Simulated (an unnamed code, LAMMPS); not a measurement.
# Which site? Ge in place of Si in amorphous 63SiO2-37Rb2O (mol %) (105 atoms)

At which site of amorphous 63SiO2-37Rb2O (mol %) (105 atoms) does Ge in place of Si cost least, and what about the site decides it?

Program: the unnamed code. Level of theory: Kohn-Sham DFT, PBE, PAW (set soft_2), plane waves. Results are calculated unless marked as measured.

## Step 1: Set-up

The cell holds 105 atoms: 22 Si, 26 Rb and 57 O. Its edges and angles: a = 12.147 Å, b = 12.147 Å, c = 12.147 Å, α = 90.0°, β = 90.0°, γ = 90.0°. 105 atoms (22 Si, 26 K, 57 O) placed at random at 2.46 g/cm³, melted at 5000 K for 10 ps at fixed volume with the Morse and Coulomb pair potential with partial charges (Pedone, Malavasi, Menziani, Cormack and Segre, J. Phys. Chem. B 110, 11780 (2006)). Quenched from 5000 K to 300 K at 30 K/ps and fixed volume, held 10 ps at zero pressure, then minimised at fixed cell. Then K was replaced by Rb and the cell scaled by 1.013 (the potential has no terms for the new elements, so the cell is a start for a DFT relaxation).

What the set-up can't give: The quench rate of 30 K/ps far exceeds what a furnace or splat quench reaches, so expect more defects and frozen-in strain than in a real sample. The network of bonds at the start is that of the classical potential that made the cell, and needn't be the one that DFT or experiment would give. Sampling is at Γ alone, for a cell whose shortest periodic width is 12 Å.

## Step 2: Single point at the start

The forces at the start show how far the geometry lies from a minimum of this functional.

File input.yaml:

```yaml
crystal:
  lattice:
    - [12.14687, 0.0, 0.0]
    - [0.0, 12.14687, 0.0]
    - [0.0, 0.0, 12.14687]
  atoms:
    - { symbol: Si, position: [0.27795, 0.40779, 0.20853] }
    - { symbol: Si, position: [0.13676, 0.67068, 0.83889] }
    - { symbol: Si, position: [0.72887, 0.09216, 0.7175] }
    - { symbol: Si, position: [0.83023, 0.00043, 0.92926] }
    - { symbol: Si, position: [0.22062, 0.04092, 0.72935] }
    - { symbol: Si, position: [0.70874, 0.66857, 0.65833] }
    - { symbol: Si, position: [0.38961, 0.06202, 0.22501] }
    - { symbol: Si, position: [0.4534, 0.27575, 0.07325] }
    - { symbol: Si, position: [0.31498, 0.55959, 0.43104] }
    - { symbol: Si, position: [0.64914, 0.90141, 0.55081] }
    - { symbol: Si, position: [0.15917, 0.60598, 0.09733] }
    - { symbol: Si, position: [0.69912, 0.31346, 0.15384] }
    - { symbol: Si, position: [0.96994, 0.5762, 0.28362] }
    - { symbol: Si, position: [0.17276, 0.98165, 0.09736] }
    - { symbol: Si, position: [0.91198, 0.80292, 0.76341] }
    - { symbol: Si, position: [0.06087, 0.13912, 0.92562] }
    - { symbol: Si, position: [0.07588, 0.62913, 0.5123] }
    - { symbol: Si, position: [0.97224, 0.34291, 0.4128] }
    - { symbol: Si, position: [0.87209, 0.48384, 0.60376] }
    - { symbol: Si, position: [0.30984, 0.86434, 0.89735] }
    - { symbol: Si, position: [0.73659, 0.58433, 0.16253] }
    - { symbol: Si, position: [0.0685, 0.87983, 0.57858] }
    - { symbol: Rb, position: [0.22135, 0.40046, 0.64013] }
    - { symbol: Rb, position: [0.47226, 0.12762, 0.54049] }
    - { symbol: Rb, position: [0.65721, 0.77066, 0.92172] }
    - { symbol: Rb, position: [0.72635, 0.22501, 0.4741] }
    - { symbol: Rb, position: [0.55998, 0.98937, 0.01373] }
    - { symbol: Rb, position: [0.93282, 0.77801, 0.05519] }
    - { symbol: Rb, position: [0.92157, 0.50316, 0.92147] }
    - { symbol: Rb, position: [0.45415, 0.14613, 0.80224] }
    - { symbol: Rb, position: [0.49142, 0.58537, 0.91962] }
    - { symbol: Rb, position: [0.88034, 0.842, 0.33446] }
    - { symbol: Rb, position: [0.13949, 0.12692, 0.35713] }
    - { symbol: Rb, position: [0.67659, 0.04699, 0.24273] }
    - { symbol: Rb, position: [0.29102, 0.27697, 0.45714] }
    - { symbol: Rb, position: [0.54644, 0.46066, 0.32882] }
    - { symbol: Rb, position: [0.18067, 0.80734, 0.31038] }
    - { symbol: Rb, position: [0.54394, 0.78846, 0.35137] }
    - { symbol: Rb, position: [0.57051, 0.41326, 0.65936] }
    - { symbol: Rb, position: [0.92134, 0.08948, 0.18116] }
    - { symbol: Rb, position: [0.4437, 0.75459, 0.15142] }
    - { symbol: Rb, position: [0.22101, 0.39581, 0.90061] }
    - { symbol: Rb, position: [0.81671, 0.2843, 0.87704] }
    - { symbol: Rb, position: [0.89058, 0.06378, 0.48451] }
    - { symbol: Rb, position: [0.01182, 0.31048, 0.13863] }
    - { symbol: Rb, position: [0.41616, 0.72304, 0.63762] }
    - { symbol: Rb, position: [0.32429, 0.92395, 0.46172] }
    - { symbol: Rb, position: [0.01741, 0.26291, 0.69136] }
    - { symbol: O, position: [0.12617, 0.09614, 0.03622] }
    - { symbol: O, position: [0.51904, 0.9122, 0.5488] }
    - { symbol: O, position: [0.24004, 0.69684, 0.13391] }
    - { symbol: O, position: [0.39328, 0.4871, 0.50871] }
    - { symbol: O, position: [0.81272, 0.71897, 0.73293] }
    - { symbol: O, position: [0.72231, 0.44847, 0.16082] }
    - { symbol: O, position: [0.18772, 0.56518, 0.48359] }
    - { symbol: O, position: [0.26471, 0.01427, 0.18982] }
    - { symbol: O, position: [0.8005, 0.25386, 0.09819] }
    - { symbol: O, position: [0.77385, 0.62559, 0.04339] }
    - { symbol: O, position: [0.20445, 0.30854, 0.2426] }
    - { symbol: O, position: [0.63583, 0.18054, 0.6875] }
    - { symbol: O, position: [0.23677, 0.9159, 0.99842] }
    - { symbol: O, position: [0.3032, 0.49136, 0.31253] }
    - { symbol: O, position: [0.01519, 0.65099, 0.3871] }
    - { symbol: O, position: [0.58669, 0.29595, 0.07409] }
    - { symbol: O, position: [0.98054, 0.44901, 0.32435] }
    - { symbol: O, position: [0.12053, 0.62339, 0.96834] }
    - { symbol: O, position: [0.87435, 0.43253, 0.72134] }
    - { symbol: O, position: [0.84501, 0.60781, 0.24886] }
    - { symbol: O, position: [0.05638, 0.93224, 0.46048] }
    - { symbol: O, position: [0.42978, 0.8272, 0.92961] }
    - { symbol: O, position: [0.02024, 0.73585, 0.81066] }
    - { symbol: O, position: [0.27799, 0.13523, 0.66112] }
    - { symbol: O, position: [0.07835, 0.32437, 0.48673] }
    - { symbol: O, position: [0.8463, 0.13343, 0.6816] }
    - { symbol: O, position: [0.35268, 0.68406, 0.41608] }
    - { symbol: O, position: [0.67845, 0.76956, 0.57462] }
    - { symbol: O, position: [0.62762, 0.63935, 0.20669] }
    - { symbol: O, position: [0.04812, 0.59923, 0.17672] }
    [... 21 atom lines left out ...]
    - { symbol: O, position: [0.60739, 0.6353, 0.73251] }
    - { symbol: O, position: [0.70918, 0.94335, 0.44136] }
    - { symbol: O, position: [0.69761, 0.97552, 0.65483] }
    - { symbol: O, position: [0.76108, 0.56235, 0.5927] }
    - { symbol: O, position: [0.86779, 0.88821, 0.857] }
    - { symbol: O, position: [0.73497, 0.06166, 0.85267] }
kpoints:
  mp_grid: { grid: [1, 1, 1] }
hamiltonian:
  xc: pbe
scf:
  occupations: { method: fixed }
output:
  forces: true
```

Launch:

```console
dft run input.yaml --threads 8 --pin off --max-ram 15872MiB --backend cpu --events-out ev --progress --plain --runs-dir out
```

Numbers of over 12 decimals in the logs are rounded to 6 here.

What it wrote:

```text
Engine: dft, aarch64-unknown-linux-gnu
Pseudopotentials: kind: paw
Pseudopotential: Si, paw, valence charge 4, recommended cutoff 420 eV (normal), Si.paw
Pseudopotential: Rb, paw, valence charge 9, recommended cutoff 420 eV (normal), Rb.paw
Pseudopotential: O, paw, valence charge 6, recommended cutoff 420 eV (normal), O.paw
[... 5 lines on functional and potentials left out ...]
Crystal: 105 atoms, lattice volume = 1792.228 Å³
Basis set: ecut = 420 eV, 35033 PW (Γ), exchange–correlation on 180×180×180 points (8 copies of the dense FFT grid, shifted against one another)
Bands: 437, of which v1, the nominal top of the filled ones, is band 332 counted from 1 (331 counted from 0)
Symmetry: 1 space group operations
Space group: P1 (ITA 1), of the structure as read, at distance tolerance 1.2e-4 Å
k-points: 1
[... 7 lines on functional and potentials left out ...]
Initial density: superposition of atomic densities (neutral atoms: chi_scale 0, normalization atom), corrected by the library's trained network
Initial wavefunctions: pseudopotential atomic-orbital guess
Functional: x = pbe(κ = 0.804, μ = 0.219515), c = pbe(β = 0.066725)
SCF iter   1: F=—  HF=-131382.560863 eV  |F-HF|=—  |Δ(HF+E_count)|=         —  Δρ=2.04e-3  dr2=1.12e-1  ethr=1.77e-3  ⟨swp⟩=5.0  Hψ=1481  notcnv=0  defer=102
preconditioner: auto → Resta (q_TF=auto, 2.312 Å⁻¹)  ε∞=3.1  [insulator: Δε(μ)=2.710 eV  Ē_g=14.961 eV  n_scr=364 (ndim 8)  ℏωp=21.7 eV  f_vac=0.116  ε∞_Penn≈3.1]
SCF iter   2: F=—  HF=-131382.545393 eV  |F-HF|=—  |Δ(HF+E_count)|=   1.55e-2  Δρ=1.06e-3  dr2=2.45e-2  ethr=1.69e-5  ⟨swp⟩=3.0  Hψ=696  notcnv=0  defer=103
SCF iter   3: F=—  HF=-131382.546195 eV  |F-HF|=—  |Δ(HF+E_count)|=   8.02e-4  Δρ=5.04e-4  dr2=7.18e-3  ethr=3.69e-6  ⟨swp⟩=3.0  Hψ=613  notcnv=0  defer=101
automatic band count: iteration 3 solves 435 bands in place of 437: the levels show a gap, and the empty bands left out lie too high to hold charge; the band table lists the bands solved (type scf.n_extra_bands for more)
SCF iter   4: F=—  HF=-131382.546085 eV  |F-HF|=—  |Δ(HF+E_count)|=   1.10e-4  Δρ=1.53e-4  dr2=6.51e-4  ethr=1.08e-6  ⟨swp⟩=2.0  Hψ=612  notcnv=0  defer=101
SCF iter   5: F=—  HF=-131382.546273 eV  |F-HF|=—  |Δ(HF+E_count)|=   1.88e-4  Δρ=1.12e-4  dr2=1.86e-4  ethr=9.80e-8  ⟨swp⟩=2.0  Hψ=630  notcnv=0  defer=101
SCF iter   6: F=—  HF=-131382.546219 eV  |F-HF|=—  |Δ(HF+E_count)|=   5.41e-5  Δρ=2.78e-5  dr2=1.47e-5  ethr=2.81e-8  ⟨swp⟩=2.0  Hψ=641  notcnv=0  defer=101
SCF iter   7: F=—  HF=-131382.550225 eV  |F-HF|=—  |Δ(HF+E_count)|=   4.01e-3  Δρ=1.24e-5  dr2=2.57e-6  ethr=2.21e-9  ⟨swp⟩=2.0  Hψ=764  notcnv=0  defer=101
SCF iter   8: F=—  HF=-131382.550227 eV  |F-HF|=—  |Δ(HF+E_count)|=   1.34e-6  Δρ=6.89e-6  dr2=7.56e-7  ethr=3.86e-10  ⟨swp⟩=2.0  Hψ=630  notcnv=0  defer=101
SCF iter   9: F=-131382.550227 eV  HF=-131382.550227 eV  |F-HF|=5.02e-8  |Δ(HF+E_count)|=   1.21e-7  Δρ=1.51e-6  dr2=4.53e-8  ethr=1.51e-11  ⟨swp⟩=3.0  Hψ=1714  notcnv=0
SCF 1 converged in 9 iterations: F = -131382.550227 eV  dr2 = 4.53e-8
  greatest PAW one-centre occupation: 0.974 electrons in one spin orbital (limit 2), on the Rb atom at site 43 (counted from 0), in its partial waves of l = 0
SCF converged after 9 iterations
Free energy (F): -131382.550227 eV
Harris-Foulkes:  -131382.550227 eV  (|F-HF|=5.02e-8)
Internal energy: -131382.550227 eV  (E = F + TS)
E sigma→0 (E₀):  -131382.550227 eV
Fermi energy:    5.109586 eV
--- Per-component energies (eV) ---
  E_band       = -2841.917657
  E_kinetic    = 16216.607234
  E_local      = -42977.637718  (includes V_loc(G=0)·N_el)
  E_nonlocal   = 7778.173969
  E_hartree    = 14660.744807
  E_xc         = -8910.510373
  E_vxc        = -10082.119219  (∫ρ·V_xc dr)
  E_paw        = -88400.771391  (= ΣΔE_a)
  E_vpaw       = -3098.578834  (= ΣTr[D̂ρ^β])
  E_aug_tail   = 0.144444  (compensation charges beyond the density's cutoff)
  E_ewald      = -29749.301199
  E_smearing   = -0.000000  (= −TS)
  E_closure    = 0.000000  (closes the sum)
  Σ components = -131382.550227   (vs F -131382.550227, Δ=0.00e0)
--- Forces (eV/Å), atoms counted from 1 ---
  atom   1  Si    -0.16420213     0.21747575     0.01746842
  atom   2  Si     0.55318423     0.98671098     0.72832636
  atom   3  Si     0.24461487    -0.60650822    -0.78990717
  atom   4  Si     0.45402421    -0.03252047    -1.85477823
  atom   5  Si    -1.06085494    -0.85390843     1.37054737
  atom   6  Si     1.14324380     0.86549807    -0.09972358
  atom   7  Si     0.08272660     0.85726572    -1.04567486
  atom   8  Si    -0.15242244    -0.10448649     1.02449032
  atom   9  Si    -0.10379450     0.35812808    -0.72896316
  atom  10  Si     0.59547059     0.88184490     1.23373433
  atom  11  Si     0.87550721    -0.14325177     0.61527521
  atom  12  Si    -0.51646661     0.32671417     0.52627078
  atom  13  Si     0.25065498    -1.46768055     0.64694423
  atom  14  Si     0.11652819     0.02428776    -1.67200898
[...]
atom 104  O     -0.08600694    -0.36413819     0.11788464
  atom 105  O     -0.53681823    -0.17810896     0.70644924
  max |Σ_I F_I| component: 5.09e-5 eV/Å
```

Wall time 12 s (8 threads of Arm Neoverse V1, shared host); peak memory 2.3 GiB; 86 s of CPU time.

The r.m.s. force at the start is 0.62 eV/Å.

(Continued in part 2 of 3.)

[Logs are printed without paths, hosts, clocks, repeated set-up lines and the standing remarks that a program may print on its own settings, such as how far it seeks lower states.]

[Hosts, paths, dates, database ids (printed as entryN), source tags and the programs' standing remarks are cut or masked in the printed files.]
